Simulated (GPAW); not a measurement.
```
! title: BaF2 (Frankdicksonite): one start, several treatments of the self-energy
! method: DFT, PBE, plane waves, PAW (and 3 further levels or steps)
! program: GPAW 26.7.0
! settings of one run: cutoff 600 eV, GPAW PAW setups 1.2.1 data release, 4×4×4 k-mesh, nbands 713
! cost: 5 runs, 9.5 min in all on 4 MPI ranks of Intel Xeon Platinum 8488C (Sapphire Rapids), shared host (the runs of this entry)
! notes: The cell and positions come from the Crystallography Open Database and are kept as given unless a step says otherwise. Limits: no spin-orbit coupling. Bands and cutoff are finite, so the gap is not at the basis limit. The miss can reach some tenths of an eV and take either sign; the mesh is an error of its own.
! G0W0, Godby-Needs plasmon pole: 9.452 eV
! one-shot HSE06: 8.854 eV
! one-shot Hartree-Fock: 18.039 eV
! G0W0, full frequency, Hilbert transform: 9.531 eV
! known limits: not at the basis limit; no spin-orbit coupling
CELL_PARAMETERS angstrom
0.00000 3.10005 3.10005
3.10005 0.00000 3.10005
3.10005 3.10005 0.00000
ATOMIC_POSITIONS crystal
Ba 0.00000 0.00000 0.00000
F 0.25000 0.25000 0.25000
F 0.75000 0.75000 0.75000
```

[Paths, hosts, dates, memory and timing lines, banners, echoed tables and standing remarks are left out of the program output.]

[Logs are printed without paths, hosts, clocks, repeated set-up lines and the standing remarks that a program may print on its own settings, such as how far it seeks lower states.]

[Runs of the session that timed out or met a known fault of the program may be left out.]

[Hosts, paths, dates, database ids (printed as entryN), source tags and the programs' standing remarks are cut or masked in the printed files.]
